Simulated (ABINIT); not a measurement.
# A GW chain in ABINIT: H (Cmce), part 3 of 3

How does a plane-wave GW calculation on H (Cmce) run from the first input to the gap?

ABINIT 10.8.3.22 (patched build); PBEsol and many-body steps on it, plane waves. Known limits of the many-body steps: not at the basis limit; coarse k mesh.

So far. Step 3 (Bands along the symmetry lines): The gap is 9.148 eV, as in the run before at this level. Step 4 (Empty states on the mesh, 4×4×2 mesh, 33 bands): On this mesh the gap is 9.148 eV.

### Step 5. Screening, 4×4×2 mesh, 29 bands, screening to 98 eV

The RPA dielectric matrix is built and inverted for each q.

This step: RPA screening on PBEsol, plane waves, norm-conserving pseudopotentials.

The input, run.abi:

```
acell 3*1.0 Angstrom
rprim 
  2.623481379900 -2.566904816800 0.000000000000
  2.623481379900 2.566904816800 0.000000000000
  0.000000000000 0.000000000000 4.141818000000
ntypat 1
znucl 1
natom 4
typat 1 1 1 1
xred 
  0.953295630000 0.046704370000 0.068508890000
  0.453295630000 0.546704370000 0.431491110000
  0.546704370000 0.453295630000 0.568508890000
  0.046704370000 0.953295630000 0.931491110000
pp_dirpath "pseudos"
pseudos "H.upf"
ecut 32
ngkpt 4 4 2
nshiftk 1
shiftk 0 0 0
kptopt 1
chksymbreak 0
istwfk *1
occopt 1
irdwfk 1
optdriver 3
nband 29
ecuteps 3.6
inclvkb 2
awtr 1
symchi 1
indata_prefix "in"
outdata_prefix "out"
tmpdata_prefix "tmp"
```

The run is started by

```console
$ abinit run.abi > log
```

Numbers of over 12 decimals in the logs are rounded to 6 here.

What it wrote:

```text
.Version 10.8.3.22 of ABINIT. v10.8.2 released Aug 2026.

 Symmetries : space group Cm c a (# 64); Bravais oC (1-face-center ortho.)
[... echo of the input left out ...]
== DATASET  1 ==================================================================
-   mpi_nproc: 1, omp_nthreads: -1 (-1 if OMP is not activated)

--- !DatasetInfo
iteration_state: {dtset: 1, }
dimensions: {natom: 4, nkpt: 14, mband: 29, nsppol: 1, nspinor: 1, nspden: 1, mpw: 3296, }
cutoff_energies: {ecut:  32.0, pawecutdg:  -1.0, }
electrons: {nelect:   4.00000000E+00, charge:   0.00000000E+00, occopt:   1.00000000E+00, tsmear:   1.00000000E-02, }

 SCREENING: Calculation of the susceptibility and dielectric matrices

 Based on a program developped by R.W. Godby, V. Olevano, G. Onida, and L. Reining.
 Incorporated in ABINIT by V. Olevano, G.-M. Rignanese, and M. Torrent.
.Using double precision arithmetic ; gwpc =  8

[... cell and pseudopotentials left out ...]
--------------------------------------------------------------------------------

 ==== K-mesh for the wavefunctions ====
 Number of points in the irreducible wedge :    14
[... list of points left out ...]
 Together with  8 symmetry operations and time-reversal symmetry
 yields    32 points in the full Brillouin Zone.

 ==== Q-mesh for the screening function ====
 Number of points in the irreducible wedge :    14
[... list of points left out ...]
 Together with  8 symmetry operations and time-reversal symmetry
 yields    32 points in the full Brillouin Zone.

 setmesh: FFT mesh size selected  =    30x   30x   32
          total number of points  =        28800

 vcoul_init : cutoff-mode = AUXILIARY_FUNCTION
 q-points for optical limit:   1
     1)      0.000010    0.000020    0.000030

- screening: taking advantage of time-reversal symmetry
- Maximum band index for partially occupied states nbvw = 2
- Remaining bands to be divided among processors   nbcw = 27
- Number of bands treated by each node ~27

 Number of electrons calculated from density =    4.0000; Expected =    4.0000
 average of density, n =  0.010626
 r_s =    2.8218
 omega_plasma =    9.9434 [eV]

 calculating chi0 at frequencies [eV] :
  1    0.000000E+00    0.000000E+00
  2    0.000000E+00    9.943354E+00

--------------------------------------------------------------------------------
  q-point number  1        q = ( 0.000000, 0.000000, 0.000000) [r.l.u.]
--------------------------------------------------------------------------------
[... chi0 elements left out ...]
 For q-point:  0.000010 0.000020 0.000030
  dielectric constant =   1.3814
  dielectric constant without local fields =   1.5004

  Average fulfillment of the sum rule on Im[epsilon] for q-point    1 :     67.52  [%]
[... wings left out ...]
  q-point number  2        q = ( 0.250000, 0.000000, 0.000000) [r.l.u.]
--------------------------------------------------------------------------------
[... chi0 elements left out ...]
  Average fulfillment of the sum rule on Im[epsilon] for q-point    2 :     84.34  [%]

 [... 12 further q-points ...]
```

The job ended after 14 s (1 MPI rank of Intel Xeon Platinum 8259CL at 2.50GHz (Skylake/Cascade Lake), shared host; peak memory 0.26 GiB).

This step gave:

- ε∞ with local fields, on this mesh, along the program's q direction: 1.381
- the same without local fields: 1.500
- plasma frequency: 9.943 eV
- plane waves in the screening matrix: 123

Local fields lower ε∞ by 8 %. On a Γ-centred mesh this coarse the value itself is usually too large, while a short band sum pulls it down.

### Step 6. Self-energy, 4×4×2 mesh, 29 bands, screening to 98 eV

The self-energy is evaluated for the states that the input lists, and the levels follow from it, in one-shot runs by the linearised quasiparticle equation.

This step: G0W0 on PBEsol, plane waves, norm-conserving pseudopotentials.

Edit run.abi of step 5 so:

```diff
@@ -25,8 +25,17 @@
 irdwfk 1
-optdriver 3
+optdriver 4
 nband 29
+gwcalctyp 0
+ecutsigx 32
+symsigma 1
+nkptgw 2
+kptgw 
+  0.0000000000 0.0000000000 0.0000000000
+  0.5000000000 0.0000000000 0.5000000000
+bdgw 
+  1 4
+  1 4
 ecuteps 3.6
-inclvkb 2
-awtr 1
-symchi 1
+irdscr 1
+ppmodel 1
 indata_prefix "in"
```

The run is started by

```console
$ abinit run.abi > log
```

What it wrote:

```text
.Version 10.8.3.22 of ABINIT. v10.8.2 released Aug 2026.

 Symmetries : space group Cm c a (# 64); Bravais oC (1-face-center ortho.)
[... echo of the input left out ...]
== DATASET  1 ==================================================================
-   mpi_nproc: 1, omp_nthreads: -1 (-1 if OMP is not activated)

--- !DatasetInfo
iteration_state: {dtset: 1, }
dimensions: {natom: 4, nkpt: 14, mband: 29, nsppol: 1, nspinor: 1, nspden: 1, mpw: 3296, }
cutoff_energies: {ecut:  32.0, pawecutdg:  -1.0, }
electrons: {nelect:   4.00000000E+00, charge:   0.00000000E+00, occopt:   1.00000000E+00, tsmear:   1.00000000E-02, }

 SIGMA: Calculation of the GW corrections

 Based on a program developped by R.W. Godby, V. Olevano, G. Onida, and L. Reining.
 Incorporated in ABINIT by V. Olevano, G.-M. Rignanese, and M. Torrent.
.Using double precision arithmetic ; gwpc =  8

[... cell and pseudopotentials left out ...]
--------------------------------------------------------------------------------

 ==== K-mesh for the wavefunctions ====
 Number of points in the irreducible wedge :    14
[... list of points left out ...]
 Together with  8 symmetry operations and time-reversal symmetry
 yields    32 points in the full Brillouin Zone.

 ==== Q-mesh for screening function ====
 Number of points in the irreducible wedge :    14
[... list of points left out ...]
 Together with  8 symmetry operations and time-reversal symmetry
 yields    32 points in the full Brillouin Zone.

 vcoul_init : cutoff-mode = AUXILIARY_FUNCTION
 q-points for optical limit:   1
     1)      0.000010    0.000020    0.000030
 setmesh: FFT mesh size selected  =    36x   36x   40
          total number of points  =        51840

 Number of electrons calculated from density =    4.0000; Expected =    4.0000
 average of density, n =  0.010626
 r_s =    2.8218
 omega_plasma =    9.9434 [eV]

 === KS Band Gaps ===
  >>>> For spin  1
   Minimum direct gap =   9.7715 [eV], located at k-point      :   0.5000  0.0000  0.5000
   Fundamental gap    =   9.1479 [eV], Top of valence bands at :   0.0000  0.0000  0.0000
                                       Bottom of conduction at :   0.5000  0.0000  0.5000
 SIGMA fundamental parameters:
 PLASMON POLE MODEL  1
 number of plane-waves for SigmaX                 3251
 number of plane-waves for SigmaC and W            123
 number of plane-waves for wavefunctions          3251
 number of bands                                    29
 number of independent spin polarizations            1
 number of spinorial components                      1
 number of k-points in IBZ                          14
 number of q-points in IBZ                          14
 number of symmetry operations                       8
 number of k-points in BZ                           32
 number of q-points in BZ                           32
 number of frequencies for dSigma/dE                 9
 frequency step for dSigma/dE [eV]                0.25
 number of omega for Sigma on real axis              0
 max omega for Sigma on real axis  [eV]           0.00
 zcut for avoiding poles [eV]                     0.10

 EPSILON^-1 parameters (SCR file):
 dimension of the eps^-1 matrix on file            123
 dimension of the eps^-1 matrix used               123
 number of plane-waves for wavefunctions          3251
 number of bands                                    29
 number of q-points in IBZ                          14
 number of frequencies                               2
 number of real frequencies                          1
 number of imag frequencies                          1

 matrix elements of self-energy operator (all in [eV])

 Perturbative Calculation

--- !SelfEnergy_ee
iteration_state: {dtset: 1, }
kpoint     : [   0.000,    0.000,    0.000, ]
spin       : 1
KS_gap     :   11.299
QP_gap     :   17.634
Delta_QP_KS:    6.335
data: !SigmaeeData |
     Band     E0 <VxcDFT>   SigX SigC(E0)      Z dSigC/dE  Sig(E)    E-E0       E
        1 -10.164 -10.554 -16.615   1.313   0.859  -0.164 -14.633  -4.079 -14.243
        2  -8.345 -12.528 -18.089   1.263   0.863  -0.158 -16.238  -3.710 -12.056
        3   2.953  -6.473  -2.230  -1.369   0.913  -0.095  -3.847   2.625   5.579
        4   4.260  -6.867  -3.237  -1.395   0.907  -0.103  -4.840   2.026   6.286

--- !SelfEnergy_ee
iteration_state: {dtset: 1, }
kpoint     : [   0.500,    0.000,    0.500, ]
spin       : 1
KS_gap     :    9.771
QP_gap     :   15.623
Delta_QP_KS:    5.851
data: !SigmaeeData |
     Band     E0 <VxcDFT>   SigX SigC(E0)      Z dSigC/dE  Sig(E)    E-E0       E
        1  -8.969 -11.881 -17.638   1.286   0.862  -0.161 -15.732  -3.851 -12.820
        2  -8.969 -11.881 -17.638   1.286   0.862  -0.161 -15.732  -3.851 -12.820
        3   0.802  -5.191  -1.695  -1.325   0.921  -0.085  -3.191   2.000   2.802
        4   0.802  -5.191  -1.695  -1.325   0.921  -0.085  -3.191   2.000   2.802

== END DATASET(S) ==============================================================
================================================================================

 -outvars: echo values of variables after computation  --------
           etotal      0.0000000000E+00
            nband          29
             nkpt          14
          spgroup          64
 [... the other variables as echoed above ...]

 Calculation completed.
```

It took 7.3 s on 1 MPI rank; peak memory 0.27 GiB.

This step gave:

* G0W0 gap on the points computed: 14.86 eV
* starting gap on the mesh: 9.148 eV
* k of the valence top: 0, 0, 0
* k of the conduction bottom: 0.5, 0, 0.5
* Z at the valence top: 0.863
* Z at the conduction bottom: 0.921
* least direct G0W0 gap on the computed points: 15.62 eV

The gap on the mesh goes from 9.15 eV to 14.86 eV, a correction of +5.71 eV.

Limits: finite bands, cutoff and mesh; coarse k mesh. v1 is the top filled band, c1 the lowest empty one. Levels before and after the correction, in eV, zero at the valence-band top of each column:

```
           conduction bottom  valence top
Kohn-Sham               9.15         0.00
     G0W0              14.86         0.00
```

```
                       level  energy (eV)
Kohn-Sham               Γ v2       -1.819
Kohn-Sham               Γ v1        0.000
Kohn-Sham               Γ c1       11.299
Kohn-Sham               Γ c2       12.605
Kohn-Sham  (0.5 0 0.5) v2-v1       -0.623
Kohn-Sham  (0.5 0 0.5) c1-c2        9.148
     G0W0               Γ v2       -2.187
     G0W0               Γ v1        0.000
     G0W0               Γ c1       17.635
     G0W0               Γ c2       18.342
     G0W0  (0.5 0 0.5) v2-v1       -0.764
     G0W0  (0.5 0 0.5) c1-c2       14.858
```

### Step 7. Where the time went

Times are wall times on 1 MPI rank of Intel Xeon Platinum 8259CL at 2.50GHz (Skylake/Cascade Lake), shared host, good to a factor of about two.

```
                          step   time  share  memory (GiB)
                  ground state   32 s   33 %          0.09
bands along the symmetry lines   25 s   25 %           0.1
      empty states on the mesh   20 s   20 %          0.08
                     screening   14 s   15 %          0.26
                   self-energy  7.3 s    7 %          0.27
```

### Step 8. Summary of results

```yaml
pbesol_gap: 9.15 eV, indirect
g0w0_gap_on_the_mesh: 14.86 eV
gw_settings: 4×4×2 mesh, 29 bands, screening to 98 eV, Godby-Needs plasmon pole
known_limits: not at the basis limit; coarse k mesh
```

**Reading.** G0W0 moves the gap on the mesh from 9.15 eV to 14.86 eV (+5.71 eV), with Z of 0.86 and 0.92 at the edges. Local fields lower the RPA ε∞ on this mesh from 1.50 to 1.38; a Γ-centred mesh this coarse tends to raise both, most where the direct gap is narrow, while a short band sum lowers them. Only 2 of the mesh's irreducible points were corrected, so a valley elsewhere could overtake. Bands and cutoff are finite, so the gap is not at the basis limit. The miss can reach some tenths of an eV and take either sign; the mesh is an error of its own. In the G0W0 run levels were corrected at 2 k points alone, so a gap called «on the mesh» is the least over those, and an edge elsewhere would be missed. The 4×4×2 mesh is coarse for this cell, which bears on the long-range parts of exchange and screening.

[Paths, hosts, dates, memory and timing lines, banners, echoed tables and standing remarks are left out of the program output.]

[Logs are printed without paths, hosts, clocks, repeated set-up lines and the standing remarks that a program may print on its own settings, such as how far it seeks lower states.]

[Runs of the session that timed out or met a known fault of the program may be left out.]

[Hosts, paths, dates, database ids (printed as entryN), source tags and the programs' standing remarks are cut or masked in the printed files.]

[G0W0 gaps are taken among the corrected bands and points alone; a level outside them can change the order at an edge.]

[Where the unnamed code stands beside ABINIT at settings called matched, ABINIT's density can come from a denser mesh and the files from another edition; pairs whose starting gaps differed by over 0.03 eV were left out, so agreement reads better than it is.]
